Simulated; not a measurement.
# MgS (F-43m): I_S, q = 0, part 2 of 2

Aim: the structure, spin and electronic states of I_S in MgS (F-43m) with charge 0. The model is a cell of 72 host atoms with 1 S taken out and 1 I put in.

Plane-wave PAW DFT, LDA; relaxation and single points of a defect supercell.

So far: Set-up; Relaxation, LDA.

## Step 3: Single point

Level of this step: plane-wave PAW DFT, LDA; single point of a neutral defect supercell on the structure relaxed with LDA.

This run also reports how far each state near the gap is spread, and the spin density at the nuclei.

The input, q0_M1.point/input.yaml:

```yaml
crystal:
  checkpoint: "../q0_M1.relax.run"
  host: checkpoint
basis:
  ecutwfc: 420
  xc_grid: 2
hamiltonian:
  xc: lda
kpoints:
  mp_grid: { grid: [1, 1, 1], shift: [0.25, 0.25, 0.25] }
magnetization:
  spin_polarized: true
  initial_magnetization: 1
  spin_locking: { lock_magnetization: hard }
scf:
  occupations: { method: fixed }
  max_iter: 80
output:
  forces: true
  eigenvalues: true
  charged_corrections:
    epsilon: 4.19
    static_epsilon: 6.6
    defect_position: [0.416667, 0.416667, 0.5625]
  eigenstates: { localisation: true }
  populations: true
  efg: {}
  band_densities: [{ bands: [v1, v1] }, { bands: [c1, c1] }]
  write_density: true
  write_potential: true
  volumetric_format: npy
checkpoint:
  write: "../q0_M1.point.run"
  compress: false
  write_wavefunctions: false
  write_every: 100000
```

The run is started by

```console
dft run input.yaml --threads 4 --pin off --max-ram 6594MiB --backend cpu --events-out ev --progress --plain --runs-dir out
```

Numbers of over 12 decimals in the logs are rounded to 6 here.

What it wrote:

```text
[...]
crystal.checkpoint: the structure is that of <dir>, a `relax` run, at its step 5: its result, under lda at a charge of 0 e; 72 atoms read, 0 with a starting moment; no density is read with it (checkpoint.read); crystal.structure_sha256 for this input is
I: output.efg is read without spin–orbit coupling, which moves field gradients at and beside such atoms by some per cent and up to a factor of two; PAW files take it under magnetization.noncollinear and magnetization.spin_orbit
[...]
Crystal: 72 atoms, lattice volume = 1574.573 Å³
Basis set: ecut = 420 eV, 30715 PW (Γ), exchange–correlation on 160×160×216 points (8 copies of the dense FFT grid, shifted against one another)
Bands: 366, of which v1, the nominal top of the filled ones, is band 294 counted from 1 (293 counted from 0)
Symmetry: 1 space group operations
[...]
k-points: 1
[...]
Starting moments: Σ|m| = 1 μB on 72 of 72 sites
[...]
SCF iter   1: F=—  HF=-106357.739101 eV  |F-HF|=—  |Δ(HF+E_count)|=         —  Δρ=1.93e-2 (↑1.80e-2 ↓1.93e-2)  dr2=3.28e1  dr2_m=1.48e-2  M=1.000 μB ∫|m|=1.001 μB  β_m=0.30  ethr=3.10e-3  ⟨swp⟩=4.0  Hψ=2204  notcnv=0  defer=136
[...]
SCF iter   9: F=-106346.967674 eV  HF=-106346.967674 eV  |F-HF|=3.81e-9  |Δ(HF+E_count)|=   1.34e-8  Δρ=7.57e-7 (↑7.57e-7 ↓7.43e-7)  dr2=6.16e-8  dr2_m=1.73e-11  M=1.000 μB ∫|m|=1.013 μB  ethr=1.70e-11  ⟨swp⟩=33.0  Hψ=8520  notcnv=0
SCF 1 converged in 9 iterations: F = -106346.967674 eV  dr2 = 6.16e-8
[...]
SCF converged after 9 iterations
Stability checked in part: among states of this total moment the steps that led to this state did not find it unstable. No probe was made; neither looks for a lower state of another moment (fixed_total_moment; see scf.lower_state_search)
Magnetization: 1.0000 μB (294.0000 up, 293.0000 down)
Absolute magnetization: 1.0126 μB (∫|ρ↑−ρ↓|, with the PAW one-centre terms)
[...]
Per-site moments (μB) at R_I (Å): [(0.00306025, 0.997081), (0.00663049, 0.996776), (0.00329226, 0.997205), [... 69 left out ...]
Free energy (F): -106346.967674 eV
[...]
Internal energy: -106346.967674 eV  (E = F + TS)
E sigma→0 (E₀):  -106346.967674 eV
Fermi energy:    7.016010 (↑ 7.016010, ↓ 3.363909) eV
[...]
--- Forces (eV/Å), atoms counted from 1 ---
  atom   1  Mg     0.00013420     0.00017635    -0.00096360
  atom   2  S     -0.00101492    -0.00056409     0.00182662
  [... 19 atoms left out ...]
  atom  22  S      0.00107207     0.00082582    -0.00012640
  [... 7 atoms left out ...]
  atom  30  S      0.00109088     0.00004381    -0.00153027
  [... 6 atoms left out ...]
  atom  37  Mg    -0.00313073     0.00137673    -0.00002247
  atom  38  I      0.00495415    -0.00019696    -0.00027735
  atom  39  Mg    -0.00041964     0.00009694     0.00146316
  [... 5 atoms left out ...]
  atom  45  Mg     0.00075669    -0.00043775    -0.00223239
  atom  46  S      0.00051347     0.00032899     0.00028798
  [... 7 atoms left out ...]
  atom  54  S      0.00125015     0.00127185     0.00126206
  [... 6 atoms left out ...]
  atom  61  Mg    -0.00316357     0.00237145    -0.00270099
  atom  62  S      0.00082975     0.00014006     0.00094982
  [... 10 atoms left out ...]
  max |Σ_I F_I| component: 2.24e-5 eV/Å
--- PAW observables at the nuclei: V_zz in 10²¹ V/m², potentials from the cell's mean, atoms counted from 1 ---
  [... 42 lines on atoms farther from the defect left out ...]
  atom  22  S  V_zz =    +1.436267   η = 0.8905   by run symmetry: allowed
            electrostatic potential = -1631.449558 V   contact ρ = 19600.282050 e/Å³   contact ρ_s (e/Å³): all electrons +0.786416, valence +0.766922
  [... 14 lines on atoms farther from the defect left out ...]
  atom  30  S  V_zz =    +0.936411   η = 0.6626   by run symmetry: allowed
[...]
atom  37  Mg V_zz =    +2.651822   η = 0.0514   by run symmetry: allowed
[...]
atom  38  I  V_zz =    -2.075478   η = 0.6252   by run symmetry: allowed
[...]
atom  39  Mg V_zz =    +2.773808   η = 0.0626   by run symmetry: allowed
[...]
atom  45  Mg V_zz =    +2.664238   η = 0.0322   by run symmetry: allowed
[...]
atom  46  S  V_zz =    +1.031960   η = 0.6771   by run symmetry: allowed
[...]
atom  54  S  V_zz =    +1.438503   η = 0.8906   by run symmetry: allowed
[...]
atom  61  Mg V_zz =    +2.662163   η = 0.0326   by run symmetry: allowed
[...]
atom  62  S  V_zz =    +1.033903   η = 0.6778   by run symmetry: allowed
[...]
--- Band table (eV) ---
[...]
--- Löwdin populations: 72 sites ---
  site symbol       q [e]    m [muB]
     0     Mg      8.6111     0.0145
     1      S      7.2783     0.0092
  [... 19 atoms left out ...]
    21      S      7.2793     0.0105
  [... 7 atoms left out ...]
    29      S      7.2789     0.0105
  [... 6 atoms left out ...]
    36     Mg      8.6239     0.0221
    37      I     17.5707     0.0060
    38     Mg      8.6247     0.0242
  [... 5 atoms left out ...]
    44     Mg      8.6255     0.0227
    45      S      7.2792     0.0104
  [... 7 atoms left out ...]
    53      S      7.2793     0.0105
  [... 6 atoms left out ...]
    60     Mg      8.6255     0.0227
    61      S      7.2792     0.0104
  [... 10 atoms left out ...]
  spilling = 0.007790 (of n_electrons = 587.000000)
--- Band densities, each state counted as filled ---
  window                                       electrons  max residual (eV)  cut levels
  bands: [v1, v1]                    1.000000 + 1.000000             2.4e-4           0
  bands: [c1, c1]                    1.000000 + 1.000000             1.4e-4           0
```

The job ended after 2.1 min (4 threads of Arm Neoverse V2, shared host; peak memory 5 GiB).

States next to the filling edge at the first k-point, on the run's own zero (eigenstates.tsv). The participation number counts the atoms that a state is spread over, of 72; bands count from 0.

| spin | band | energy (eV) | occupation | participation | largest share on | share |
| --- | --- | --- | --- | --- | --- | --- |
| down | 287 | 3.150 | 1.00 | 33.4 | S66 | 0.06 |
| down | 288 | 3.158 | 1.00 | 30.5 | S18 | 0.06 |
| down | 289 | 3.200 | 1.00 | 44.3 | S72 | 0.04 |
| down | 290 | 3.240 | 1.00 | 41.5 | S48 | 0.04 |
| down | 291 | 3.356 | 1.00 | 34.7 | S18 | 0.06 |
| down | 292 | 3.364 | 1.00 | 44.1 | S50 | 0.04 |
| down | 293 | 7.051 | 0.00 | 69.6 | Mg39 | 0.02 |
| down | 294 | 7.437 | 0.00 | 57.3 | Mg37 | 0.04 |
| down | 295 | 7.619 | 0.00 | 60.8 | Mg39 | 0.03 |
| down | 296 | 7.667 | 0.00 | 61.0 | Mg61 | 0.03 |
| down | 297 | 7.674 | 0.00 | 64.4 | Mg37 | 0.03 |
| up | 288 | 3.151 | 1.00 | 30.5 | S18 | 0.06 |
| up | 289 | 3.192 | 1.00 | 44.3 | S72 | 0.04 |
| up | 290 | 3.232 | 1.00 | 41.4 | S48 | 0.04 |
| up | 291 | 3.349 | 1.00 | 34.5 | S18 | 0.06 |
| up | 292 | 3.357 | 1.00 | 44.1 | S50 | 0.04 |
| up | 293 | 7.016 | 1.00 | 69.1 | Mg39 | 0.02 |
| up | 294 | 7.397 | 0.00 | 56.3 | Mg37 | 0.04 |
| up | 295 | 7.585 | 0.00 | 59.6 | Mg39 | 0.04 |
| up | 296 | 7.630 | 0.00 | 58.8 | Mg5 | 0.04 |
| up | 297 | 7.644 | 0.00 | 64.2 | Mg37 | 0.03 |
| up | 298 | 8.043 | 0.00 | 39.8 | Mg37 | 0.08 |

Under LDA at one point at (¼, ¼, ¼), the highest filled state is spin up, spread over 69 of 72 atoms, and the lowest empty one, 0.03 eV above it, is spin down, spread over 70 of 72 atoms.

Löwdin populations of the atoms near the centre, and their excess over far atoms of the same element, which can also hold differences between inequivalent host sites (the log counts sites from 0):

| atom | distance from the centre (Å) | electrons | excess |
| --- | --- | --- | --- |
| I38 | 0.02 | 17.571 | - |
| Mg37 | 2.80 | 8.624 | 0.011 |
| Mg61 | 2.81 | 8.625 | 0.012 |
| Mg45 | 2.82 | 8.626 | 0.012 |
| Mg39 | 2.85 | 8.625 | 0.012 |
| S54 | 3.98 | 7.279 | 0.000 |
| S22 | 3.99 | 7.279 | 0.000 |
| S62 | 3.99 | 7.279 | 0.000 |

The atoms' spheres hold 0.35 of the 1 μB, none over 0.01 μB.

Contact couplings A = (2/3) μ0 ge μB gN μN ρs / (2S h), for each element's most abundant magnetic isotope:

| atom | isotope | distance from the centre (Å) | contact spin density (e/Å³) | A (MHz) |
| --- | --- | --- | --- | --- |
| I38 | 127I | 0.02 | 2.17 | 289.7 |
| S6 | 33S | 6.85 | 0.981 | 49.9 |
| S44 | 33S | 4.02 | 0.933 | 47.5 |
| S60 | 33S | 4.02 | 0.933 | 47.5 |
| S4 | 33S | 6.85 | 0.876 | 44.6 |
| S16 | 33S | 4.02 | 0.848 | 43.2 |
| S32 | 33S | 4.02 | 0.848 | 43.2 |
| S12 | 33S | 6.85 | 0.839 | 42.7 |
| S28 | 33S | 6.85 | 0.838 | 42.7 |
| S14 | 33S | 3.99 | 0.828 | 42.1 |

Electrostatic potential energy in the ac plane at fractional y = 0.417, through the centre, with atoms of S and I within 0.45 Å of it. With pseudopotentials it is smooth inside the atoms' cores, unlike the true potential.

Ten even steps from '0' (-31 eV) to '9' (9 eV), each cell a mean:
```
789999998766899999987678999999876
889999999887889999998888999999988
778999999998779999999987899999998
300269999985002589999840026999998
611006888887201048999961110589998
875336887778853258877787522588777
789999998878899999987678999999876
889999999988899999998888999999988
778999999976567999999987799999998
300269999863675579999840025999998
611006999985599747999971010489998
875336888888655446888888532588777
789999987778888778988777899999876
789999998888899999999887899999988
878999999988889999999988899999999
400269999985012699999951126999998
611105899996111058999971010589999
875225887778742158887787421488877
688999998667899899987678898899876
788999999887899999998888999999988
878999999998789999999987899999999
500269999984002699999840026999998
610105899997101058999961110589999
874214887778752258877787522588777
```
Columns run along a (11.9 Å; values clipped at the 3rd and 97th percentile), rows up along c (15.8 Å). Atoms in or near the plane, at fractional coordinates: S at (0.09, 0.06), S at (0.08, 0.31), S at (0.08, 0.56), S at (0.08, 0.82), S at (0.42, 0.06), S at (0.42, 0.31), I at (0.42, 0.56), S at (0.42, 0.81), S at (0.75, 0.06), S at (0.75, 0.31), S at (0.75, 0.56), S at (0.75, 0.81).

Valence density in the ac plane at fractional y = 0.417, through the centre, with atoms of S and I within 0.45 Å of it. It is the smooth field of the valence electrons, not physical close to the nuclei.

Values in units of 1e0 e/Å³, 13 rows by 16 columns, each cell a mean:
```
 0.1  0.2  0.2  0.1  0.1  0.2  0.1  0.2  0.1  0.1  0.2  0.1  0.2  0.1  0.1  0.1
 0.7  0.5  0.2  0.0  0.1  0.5  0.7  0.3  0.1  0.1  0.4  0.7  0.4  0.1  0.1  0.3
 0.8  0.8  0.8  0.2  0.1  0.5  0.8  0.9  0.4  0.1  0.3  0.8  0.8  0.6  0.1  0.2
 0.2  0.3  0.3  0.1  0.1  0.1  0.2  0.3  0.2  0.1  0.1  0.2  0.3  0.3  0.1  0.1
 0.5  0.3  0.1  0.0  0.1  0.5  0.6  0.2  0.0  0.1  0.3  0.5  0.2  0.1  0.1  0.2
 0.9  0.8  0.7  0.1  0.1  1.3 10.0  5.2  0.3  0.1  0.3  0.9  0.8  0.5  0.1  0.2
 0.2  0.5  0.5  0.2  0.1  0.2  0.7  1.3  0.4  0.1  0.1  0.3  0.6  0.5  0.2  0.1
 0.3  0.2  0.1  0.1  0.1  0.2  0.2  0.1  0.1  0.1  0.2  0.2  0.1  0.1  0.1  0.1
 0.9  0.7  0.5  0.1  0.1  0.7  0.8  0.6  0.2  0.1  0.4  0.9  0.7  0.3  0.1  0.2
 0.4  0.7  0.8  0.3  0.1  0.3  0.7  0.8  0.4  0.1  0.2  0.6  0.8  0.7  0.2  0.1
 0.2  0.1  0.1  0.1  0.1  0.2  0.1  0.1  0.1  0.1  0.2  0.2  0.1  0.1  0.1  0.1
 0.8  0.7  0.3  0.1  0.1  0.6  0.8  0.5  0.1  0.1  0.4  0.9  0.6  0.2  0.1  0.2
 0.6  0.7  0.9  0.3  0.1  0.4  0.7  0.9  0.4  0.1  0.2  0.7  0.8  0.6  0.2  0.1
```
Columns run along a (11.9 Å), rows up along c (15.8 Å). Atoms in or near the plane, at fractional coordinates: S at (0.09, 0.06), S at (0.08, 0.31), S at (0.08, 0.56), S at (0.08, 0.82), S at (0.42, 0.06), S at (0.42, 0.31), I at (0.42, 0.56), S at (0.42, 0.81), S at (0.75, 0.06), S at (0.75, 0.31), S at (0.75, 0.56), S at (0.75, 0.81).

## Step 4: One more run at this charge

The same structure is run with another model, to see what that does to the forces and levels; the change is named below.

The input, q0_M1.try1/input.yaml:

```yaml
crystal:
  lattice:
    - [0.0, 8.3894084, 8.3894084]
    - [8.3894084, 0.0, 8.3894084]
    - [11.18587786, 11.18587786, 0.0]
  atoms:
    - { symbol: Mg, position: [-0.0007895, -0.00029058, 0.00105932] }
    - { symbol: S, position: [0.08283111, 0.08331743, 0.06312442] }
[... 11 atom lines left out ...]
    - { symbol: S, position: [0.07776514, 0.41809403, 0.56485633] }
[... 7 atom lines left out ...]
    - { symbol: S, position: [0.07875045, 0.75112557, 0.56421137] }
[... 7 atom lines left out ...]
    - { symbol: S, position: [0.41759183, 0.07831025, 0.56483392] }
[... 5 atom lines left out ...]
    - { symbol: S, position: [0.41733187, 0.41783449, 0.30921086] }
    - { symbol: Mg, position: [0.31947371, 0.32007037, 0.49070657] }
    - { symbol: I, position: [0.41608101, 0.4163903, 0.56381532] }
    - { symbol: Mg, position: [0.31832163, 0.31878556, 0.78292137] }
[... 5 atom lines left out ...]
    - { symbol: Mg, position: [0.32074303, 0.70735792, 0.48867276] }
    - { symbol: S, position: [0.4183651, 0.7514995, 0.56375975] }
[... 7 atom lines left out ...]
    - { symbol: S, position: [0.75067779, 0.07920374, 0.56422335] }
[... 6 atom lines left out ...]
    - { symbol: Mg, position: [0.70693222, 0.32121649, 0.48868331] }
    - { symbol: S, position: [0.75104719, 0.41883451, 0.56377942] }
[... 9 atom lines left out ...]
    - { symbol: S, position: [0.74893796, 0.74942316, 0.81359568] }
  host:
    repeats: [3, 3, 4]
    atoms:
      - { symbol: Mg, position: [0.0, 0.0, 0.0] }
      - { symbol: S, position: [0.25, 0.25, 0.25] }
basis:
  ecutwfc: 420
  xc_grid: 2
hamiltonian:
  xc: pbe
kpoints:
  mp_grid: { grid: [1, 1, 1], shift: [0.25, 0.25, 0.25] }
magnetization:
  spin_polarized: true
  initial_magnetization: 1
  spin_locking: { lock_magnetization: hard }
scf:
  occupations: { method: fixed }
  max_iter: 80
output:
  forces: true
  eigenvalues: true
  charged_corrections:
    epsilon: 4.19
    static_epsilon: 6.6
    defect_position: [0.416667, 0.416667, 0.5625]
accuracy: low
```

What it wrote:

```text
[...]
Crystal: 72 atoms, lattice volume = 1574.573 Å³
Basis set: ecut = 420 eV, 30715 PW (Γ), exchange–correlation on 160×160×216 points (8 copies of the dense FFT grid, shifted against one another)
Bands: 366, of which v1, the nominal top of the filled ones, is band 294 counted from 1 (293 counted from 0)
Symmetry: 1 space group operations
[...]
k-points: 1
[...]
Starting moments: Σ|m| = 1 μB on 72 of 72 sites
[...]
SCF iter   1: F=—  HF=-108448.934840 eV  |F-HF|=—  |Δ(HF+E_count)|=         —  Δρ=2.10e-2 (↑1.95e-2 ↓2.10e-2)  dr2=3.55e1  dr2_m=1.52e-2  M=1.000 μB ∫|m|=1.011 μB  β_m=0.30  ethr=3.10e-3  ⟨swp⟩=4.0  Hψ=2426  notcnv=0  defer=136
[...]
SCF iter  10: F=-108439.771735 eV  HF=-108439.771735 eV  |F-HF|=8.44e-9  |Δ(HF+E_count)|=   1.72e-7  Δρ=4.41e-7 (↑4.41e-7 ↓4.15e-7)  dr2=3.15e-8  dr2_m=1.98e-11  M=1.000 μB ∫|m|=1.051 μB  ethr=1.70e-11  ⟨swp⟩=27.0  Hψ=6191  notcnv=0
SCF 1 converged in 10 iterations: F = -108439.771735 eV  dr2 = 3.15e-8
[...]
SCF converged after 10 iterations
[...]
Magnetization: 1.0000 μB (294.0000 up, 293.0000 down)
Absolute magnetization: 1.0509 μB (∫|ρ↑−ρ↓|, with the PAW one-centre terms)
[...]
Per-site moments (μB) at R_I (Å): [(0.00295754, 0.997081), (0.00564547, 0.996776), (0.00317271, 0.997205), [... 69 left out ...]
Free energy (F): -108439.771735 eV
[...]
Internal energy: -108439.771735 eV  (E = F + TS)
E sigma→0 (E₀):  -108439.771735 eV
Fermi energy:    7.450626 (↑ 7.450626, ↓ 3.574503) eV
[...]
--- Forces (eV/Å), atoms counted from 1 ---
  atom   1  Mg     0.00212515     0.00215065     0.00566625
  atom   2  S     -0.00283403    -0.00234933    -0.01008168
  [... 19 atoms left out ...]
  atom  22  S     -0.00375857     0.00766943    -0.03614725
  [... 7 atoms left out ...]
  atom  30  S      0.00494504     0.03635076     0.00392670
  [... 6 atoms left out ...]
  atom  37  Mg    -0.02882544    -0.02419829    -0.02742564
  atom  38  I      0.00616884     0.00053200     0.00019299
  atom  39  Mg     0.02061826     0.02111190    -0.02063673
  [... 5 atoms left out ...]
  atom  45  Mg     0.02521285    -0.02652610     0.02536882
  atom  46  S     -0.00459690     0.03714766    -0.00759629
  [... 7 atoms left out ...]
  atom  54  S      0.00804871    -0.00348156    -0.03473252
  [... 6 atoms left out ...]
  atom  61  Mg    -0.02952875     0.02708838     0.02508895
  atom  62  S      0.03776938    -0.00497304    -0.00688268
  [... 10 atoms left out ...]
  max |Σ_I F_I| component: 3.27e-5 eV/Å
--- Band table (eV) ---
[...]
```

Wall time 80 s (4 threads); peak memory 5 GiB; 5.3 min of CPU time.

The run converged with other settings, drawn as a test and not checked for convergence; the results below rest on the first set.

What was changed: hamiltonian.xc = "pbe" (was "lda") and accuracy = "low".

From the caveats of place-levels on the LDA run of this state at one point at (¼, ¼, ¼), each cut to its opening words:

- charge 0 (1 μB): a band-filling correction moves a carrier to the host's band edge, which changes its energy by -0.017 eV

## Step 5: What came out

- charge: 0
- total moment: 1.00 μB, locked in the input
- energy gained in the first finished relaxation of this state as set up: 2.51 eV, from the randomly displaced start
- largest displacement from the ideal sites: 0.42 Å
- neighbours of I38: Mg 2.81, Mg 2.82, Mg 2.82, Mg 2.83, S 3.99, S 3.99, S 3.99, S 3.99, S 3.99, S 3.99, S 4.00, S 4.01, S 4.01, S 4.01 Å
- move of I38 off its site: 0.01 Å
- highest filled state at the first k-point: spin up, spread over 69 of 72 atoms
- lowest empty state at the first k-point: 0.03 eV above it, spin down, spread over 70 of 72 atoms

What this shows: At charge 0 the cell relaxes by 2.51 eV from its start (a figure that depends in part on that start) in its first finished relaxation; after the last one (LDA) atoms stand up to 0.42 Å from the ideal sites; at the first k-point the highest filled state is spread over 69 of 72 atoms and the lowest empty one lies 0.03 eV above it. place-levels (LDA) holds charge 0 at 1 μB, and puts (+1/0) at 3.38 eV (with band filling) above the valence top, with a gap of 3.36 eV. The energy fell by 2.513 eV from the randomly displaced start; against the sites as typed, Mg39 ends farthest off, by 0.42 Å, once the mean shift is taken out. Under LDA at one point at (¼, ¼, ¼), the place-levels run that reads this state adds a band-filling term of -0.02 eV, which it does where it finds carriers beyond a band edge of the host. Under LDA the spin or a carrier reads as spread out; as far as it is, those hyperfine couplings shrink as the cell grows and aren't those of a centre alone. Limits: one k-point off the zone centre stands for the whole zone; LDA makes the gap too small and tends to spread out bound carriers; spin–orbit coupling, which can matter with heavy atoms, is left out.

[Logs are printed without paths, hosts, clocks, repeated set-up lines and the standing remarks that a program may print on its own settings, such as how far it seeks lower states.]

[Hosts, paths, dates, database ids (printed as entryN), source tags and the programs' standing remarks are cut or masked in the printed files.]

[A defect's name tells the site on which it was built; relaxed atoms can leave that site.]

[For some hosts the program warned that the k-mesh of the response run may be too coarse for force constants and the static dielectric constant; such warnings are not shown here.]
